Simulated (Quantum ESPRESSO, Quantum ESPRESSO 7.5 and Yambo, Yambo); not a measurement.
**CdTe (F-43m): one start, several treatments of the self-energy**

Wanted: the gap of CdTe (F-43m) under several approximations, with cost.

Main program and level: Quantum ESPRESSO 7.5 and Yambo 5.3.0; PBE and many-body steps on it, plane waves.

**The experiments to reproduce.**

- Gap 1.32 ± 0.02 eV: direct optical gap from Tauc analysis, 2.5 h deposition; UV-vis diffuse reflectance; film (electrodeposited 2.5 h on FTO, nearly stoichiometric) (“Electrodeposition of CdTe Thin Films for Solar Energy Water Splitting”, 2020, pmc:7177234).

- Gap 1.592 eV: near-band-edge L1 bound-exciton energy extrapolated to 0 K (Varshni), slightly below the true gap; temperature-dependent photoluminescence; 0 K; bulk crystal (vertical Bridgman single crystal) (“Photoluminescence characteristics of Cd1-xMnxTe single crystals grown by the vertical Bridgman method”, 2012, pmc:3275455).

- Gap 1.48 ± 0.02 eV: direct optical gap from Tauc analysis, 1.5 h deposition; UV-vis diffuse reflectance; film (electrodeposited 1.5 h on FTO, Te-rich) (“Electrodeposition of CdTe Thin Films for Solar Energy Water Splitting”, 2020, pmc:7177234).

**1. Set-up**

It takes space group F-43m (No. 216, cubic). The conventional cell has a = 6.480 Å, b = 6.480 Å, c = 6.480 Å, α = 90.00°, β = 90.00°, γ = 90.00°. Nearest to Cd lie 4 Te at 2.81 Å. Nearest to Te lie 4 Cd at 2.81 Å. Farther neighbours and most contacts between anions are not listed.

The cell and positions come from the Crystallography Open Database and are kept as given unless a step says otherwise. Spin-orbit coupling is left out unless a step names it.

**2. Empty states on the mesh, 4×4×4 mesh, 305 bands**

This step: Quantum ESPRESSO 7.5; DFT, PBE, plane waves, norm-conserving pseudopotentials.

The sums over transitions need many empty states on a uniform mesh; this step solves for them.

Contents of pw.in:

```
&control
  calculation = 'nscf'
  prefix = 'x'
  outdir = 'o'
  pseudo_dir = 'pseudo'
/
&system
  ibrav = 0
  nat = 2
  ntyp = 2
  ecutwfc = 94.0
  nbnd = 305
  force_symmorphic = .true.
/
&electrons
  conv_thr = 1e-9
  electron_maxstep = 80
  diago_full_acc = .true.
  diago_thr_init = 5e-6
/
ATOMIC_SPECIES
  Cd 112.41 Cd.upf
  Te 127.6 Te.upf
CELL_PARAMETERS angstrom
  0.0000000000 3.2400000000 3.2400000000
  3.2400000000 0.0000000000 3.2400000000
  3.2400000000 3.2400000000 0.0000000000
ATOMIC_POSITIONS crystal
  Cd 0.0000000000 0.0000000000 0.0000000000
  Te 0.2500000000 0.2500000000 0.2500000000
K_POINTS automatic
  4 4 4 0 0 0
```

On the command line:

```bash
OMP_NUM_THREADS=1 mpirun -n 4 pw.x -nk 4 -in pw.in > pw.out
```

Output:

```text
Program PWSCF v.7.5 starts

     This program is part of the open-source Quantum ESPRESSO suite
     for quantum simulation of materials; please cite
         "P. Giannozzi et al., J. Phys.:Condens. Matter 21 395502 (2009);
         "P. Giannozzi et al., J. Phys.:Condens. Matter 29 465901 (2017);
         "P. Giannozzi et al., J. Chem. Phys. 152 154105 (2020);
     in publications or presentations arising from this work. More details at

     Atomic positions and unit cell read from directory:
     o/x.save/

     Message from routine setup:
[...]
-150.4559-100.4824-100.4824-100.4824 -93.9054 -54.9603 -54.9602 -54.9602
[...]
50.0998  50.9654  50.9654  51.3953  52.8916  52.8916  53.7707  54.0719
     [... 27 further rows ...]
   147.4669 147.4669 147.6547 147.6547 147.8147 148.5748 150.0272 150.3457
   150.3457

          k = 0.3536 0.0000 0.0000 (  7059 PWs)   bands (ev):

     [... further k-points ...]

     highest occupied, lowest unoccupied level (ev):     8.2696    9.0401

     XML data file, pseudopotentials, collected wavefunctions

=------------------------------------------------------------------------------=
   JOB DONE.
=------------------------------------------------------------------------------=
```

It took 66 s on 4 MPI ranks of Arm Neoverse V1, shared host; peak memory 0.96 GiB; 4.4 min of CPU time.

Numbers from this step:

- gap: 0.7705 eV
- k of the valence top: 0, 0, 0
- k of the conduction bottom: 0, 0, 0
- least direct gap: 0.7705 eV
- k points computed: 8
- lowest point of the top converged band, above the valence top: 137.2128 eV

On this mesh the gap is 0.770 eV.

The density comes from a self-consistent run that is not shown.

**3. Conversion and set-up**

This step: Yambo 5.3.0; conversion and set-up on PBE, plane waves, norm-conserving pseudopotentials.

The states are converted to the many-body program's format and the q mesh is built.

On the command line:

```bash
(cd o/x.save; p2y > p2y.log; mv SAVE ../..); yambo > setup.log
```

Output:

```text
 Yambo, version 5.3.0

 [02] CORE Variables Setup
 =========================

  [02.01] Unit cells
  ==================

  Cell kind             :  FCC
  Atoms in the cell     :  Cd  Te
  number of Cd atoms    :  1
  number of Te atoms    :  1

  List of atomic masses
  Mass of Cd    :  112.4100
  Mass of Te    :  127.6000

  List of atomic coordinates    : [cc]
  Cd1       :  0.000000  0.000000  0.000000  order 1
  Te1       :  3.061356  3.061356  3.061356  order 2

  Alat factors          :  6.122713  6.122713  6.122713 [a.u.]
  Direct lattice volume :  459.0517 [a.u.]
[...]
==========================================

 IBZ Q-points                                      :   8
 BZ  Q-points                                      :   64

 K/Q-points units:
 rlu = crystal or reduced units; cc = cartesian coordinates; iku = interal k-units

 Q [1]          [rlu]:  0.000000  0.000000  0.000000
 Q [2]          [rlu]: -0.71308E-17 -0.71308E-17  0.25000
 Q [3]          [rlu]:  0.14262E-16  0.14262E-16 -0.50000
[...]
Q [7]          [rlu]:  0.42627E-17 -0.50000     -0.50000
 Q [8]          [rlu]:  0.250000 -0.500000 -0.250000

  [03.01] X indexes
  =================

   [03.01.01] Sigma indexes
   ========================

 [06] Game Over & Game summary
```

**4. G0W0, Godby-Needs plasmon pole**

G0W0 replaces the xc potential by the self-energy, built once from these orbitals. Only a window of levels is corrected, while the sums run over the empty bands that the input names.

This step: G0W0 on PBE, plane waves, norm-conserving pseudopotentials.

Contents of gw2.in:

```
HF_and_locXC
gw0
dyson
ppa
em1d
rim_cut
RandQpts= 1000000
RandGvec= 1 RL
EXXRLvcs= 94 Ry
VXCRLvcs= 376 Ry
Chimod= "HARTREE"
% BndsRnXp
 1 | 137 |
%
NGsBlkXp= 11.5 Ry
% LongDrXp
 1 | 1 | 1 |
%
% GbndRnge
 1 | 137 |
%
DysSolver= "n"
ExtendOut
PPAPntXp= 27.21138 eV
% QPkrange
 1 | 1 | 21 | 24 |
%
```

On the command line:

```bash
OMP_NUM_THREADS=1 mpirun -n 4 yambo -F gw2.in -J gw2 -C gw2 > gw2.log
```

Output:

```text
 Yambo, version 5.3.0

 [02] CORE Variables Setup
 =========================

  [... cell, symmetries and grids as in the set-up ...]

  [02.05] Energies & Occupations
  ==============================

  [X] === General ===
  [X] Electronic Temperature                        :  0.000000  0.000000 [eV K]
  [X] Bosonic    Temperature                        :  0.000000  0.000000 [eV K]
  [X] Finite Temperature mode                       : no
  [X] El. density                                   :  0.64683E+24 [cm-3]
  [X] Fermi Level                                   :  8.269562 [eV]

  [X] === Gaps and Widths ===
  [X] Conduction Band Min                           :  0.770493 [eV]
  [X] Valence Band Max                              :  0.000000 [eV]
  [X] Filled Bands                                  :  22
  [X] Empty Bands                                   :   23  305
  [X] Direct Gap                                    :  0.770493 [eV]
  [X] Direct Gap localized at k                     :  1
  [X] Indirect Gap                                  :  0.770493 [eV]
  [X] Indirect Gap between kpts                     :  1  1
  [X] Last valence band width                       :  2.192418 [eV]
  [X] 1st conduction band width                     :  3.488558 [eV]

 [03] Transferred momenta grid and indexing
 ==========================================

 IBZ Q-points                                      :   8
 BZ  Q-points                                      :   64

 K/Q-points units:
 rlu = crystal or reduced units; cc = cartesian coordinates; iku = interal k-units

 Q [1]          [rlu]:  0.000000  0.000000  0.000000
 Q [2]          [rlu]: -0.71308E-17 -0.71308E-17  0.25000
 Q [3]          [rlu]:  0.14262E-16  0.14262E-16 -0.50000
 Q [4]          [rlu]: -0.21313E-17  0.25000      0.25000
 Q [5]          [rlu]: -0.78397E-17  0.25000      0.50000
 Q [6]          [rlu]:  0.14262E-16  0.25000     -0.25000
 Q [7]          [rlu]:  0.42627E-17 -0.50000     -0.50000
 Q [8]          [rlu]:  0.250000 -0.500000 -0.250000

 [04] Coloumb potential Random Integration (RIM)
 ===============================================

  [04.01] RIM initialization
  ==========================

  * Diagonal components only detected *

  8 x (sBL volume)        :  0.067544 [a.u.]
  sBZ random points       :  1000000
  Points outside the sBZ  :   7968281
  RL volume               :  0.540354 [a.u.]
  Integrated volume       :  0.542504 [a.u.]

  [04.02] RIM integrals
  =====================

  Gamma point sphere radius             :  0.073872 [a.u.]
  Points outside the sphere             :   800476
  [Int_sBZ(q=0) 1/q^2]*(Vol_sBZ)^(-1/3) =:  7.776341
                                 should be <:  7.795600

  Summary of Coulomb integrals for non-metallic bands |Q|[au] RIM/Bare

  Q [1] 0.100000E-4 0.997530 * Q [2] 0.222181 1.068569
  Q [4] 0.256552 1.068679 * Q [6] 0.362820 1.030574
  Q [5] 0.425444 1.023203 * Q [3] 0.444362 1.020753
  Q [7] 0.513105 1.016896 * Q [8] 0.573668 1.013852

 [WARNING] [Xp] User bands 1-137 break level degeneracy

 [05] Dipoles
 ============

  [05.01] Setup: observables and procedures
  =========================================

 [06] Dynamic Dielectric Matrix (PPA)
 ====================================

 [WR./gw2//ndb.pp]---------------------------------------------------------------
  Brillouin Zone Q/K grids (IBZ/BZ)                :    8   64    8   64
  RL vectors                                       :   8363 [WF]
  Coulomb cutoff potential                         : none
  Electronic Temperature                           :  0.000000 [K]
  Bosonic    Temperature                           :  0.000000 [K]
  PPA    diel. fun.  energies                      : Perdew, Burke & Ernzerhof(X)+Perdew, Burke & Ernzerhof(C)
  wavefunctions                                    : Perdew, Burke & Ernzerhof(X)+Perdew, Burke & Ernzerhof(C)
  Global Gauge                                     : length
  X matrix size                                    :   339
  X band range                                     :    1  137
  X e/h energy range                               : -1.000000 -1.000000 [eV]
  X Time ordering                                  : R
  X Hxc Kernel                                     : HARTREE
  X Drude frequency                                :  0.000000  0.000000
  X poles                                          :  100.0000 [o/o]
  RL vectors in the sum                            :   8363
  [r,Vnl] included                                 : yes
  Field direction                                  :  0.577350E-5  0.577350E-5  0.577350E-5
  BZ energy Double Grid                            : no
  BZ energy DbGd points                            : 0
  BZ Q point size factor                           : -1.000000
  X Optical Averaged directions                    : none

 [07] Local Exchange-Correlation + Non-Local Fock
 ================================================

 [VXC] Plane waves :   56833
 [EXS] Plane waves :   7239

 QP @ state[ 1 ] K range:  1  1
 QP @ state[ 1 ] b range:  21  24

 [xc] Functional : Perdew, Burke & Ernzerhof(X)+Perdew, Burke & Ernzerhof(C)
 [xc] LIBXC used to calculate xc functional
  PP Number of Atomic Species                      :  2
  NLCC RL compoments                               :   56833
  PP Number of Atomic Species                      :  2
  NLCC RL compoments                               :   56833

 [xc] E_xc :  -35.75596 [Ha]
      E_xc :  -71.51193 [Ry]

  Local XC kind (lXC) : Perdew, Burke & Ernzerhof(X)+Perdew, Burke & Ernzerhof(C)
  Non-Local XC kind (nlXC) : Hartree-Fock

  Corrections @ K [1] :  [eV]
 <21|nlXC|21> = -16.37050  0.65059E-17 <21|lXC|21> = -14.42006 -0.18882E-15
 <22|nlXC|22> = -16.37052  0.24658E-17 <22|lXC|22> = -14.42006  0.37763E-15
 <23|nlXC|23> = -8.185957 -0.13120E-17 <23|lXC|23> = -11.98125 -0.13484E-20
 <24|nlXC|24> = -5.957498  0.75232E-18 <24|lXC|24> = -10.13165  0.18880E-15

 [08] Dyson equation: Newton solver
 ==================================

  [08.01] G0W0 (W PPA)
  ====================

  [  GW  ] Bands range     :    1  137
  [GW/PPA] G damping       :  0.100000 [eV]

  QP @ state[ 1 ] K range:  1  1
  QP @ state[ 1 ] b range:  21  24

   Sc/G bands                                       :    1  137
   Sc/G damping                                     :  0.100000 ev
   Sc bands terminator                              : no
   Sx RL components                                 :   7239

   QP @ state[ 1 ] K range                          :  1  1
   QP @ state[ 1 ] b range                          :  21  24
   GF energies kind                                 : Perdew, Burke & Ernzerhof(X)+Perdew, Burke & Ernzerhof(C)
   GF WF`s kind                                     : Perdew, Burke & Ernzerhof(X)+Perdew, Burke & Ernzerhof(C)
   Xs energies kind                                 : Perdew, Burke & Ernzerhof(X)+Perdew, Burke & Ernzerhof(C)
   Xs WF`s kind                                     : Perdew, Burke & Ernzerhof(X)+Perdew, Burke & Ernzerhof(C)

 [11] Game Over & Game summary
```

Numbers from this step:

| Item | Value |
| --- | --- |
| G0W0 gap on the points computed | 1.538 eV |
| starting gap on the mesh | 0.7705 eV |
| k of the valence top | 0, 0, 0 |
| k of the conduction bottom | 0, 0, 0 |
| least direct G0W0 gap on the computed points | 1.538 eV |
| Z at the valence top | 0.7988 |
| Z at the conduction bottom | 0.8108 |

The gap on the mesh goes from 0.77 eV to 1.54 eV, a correction of +0.77 eV.

[end of part 1 of 2]

[Paths, hosts, dates, memory and timing lines, banners, echoed tables and standing remarks are left out of the program output.]

[Logs are printed without paths, hosts, clocks, repeated set-up lines and the standing remarks that a program may print on its own settings, such as how far it seeks lower states.]

[Runs of the session that timed out or met a known fault of the program may be left out.]

[Hosts, paths, dates, database ids (printed as entryN), source tags and the programs' standing remarks are cut or masked in the printed files.]
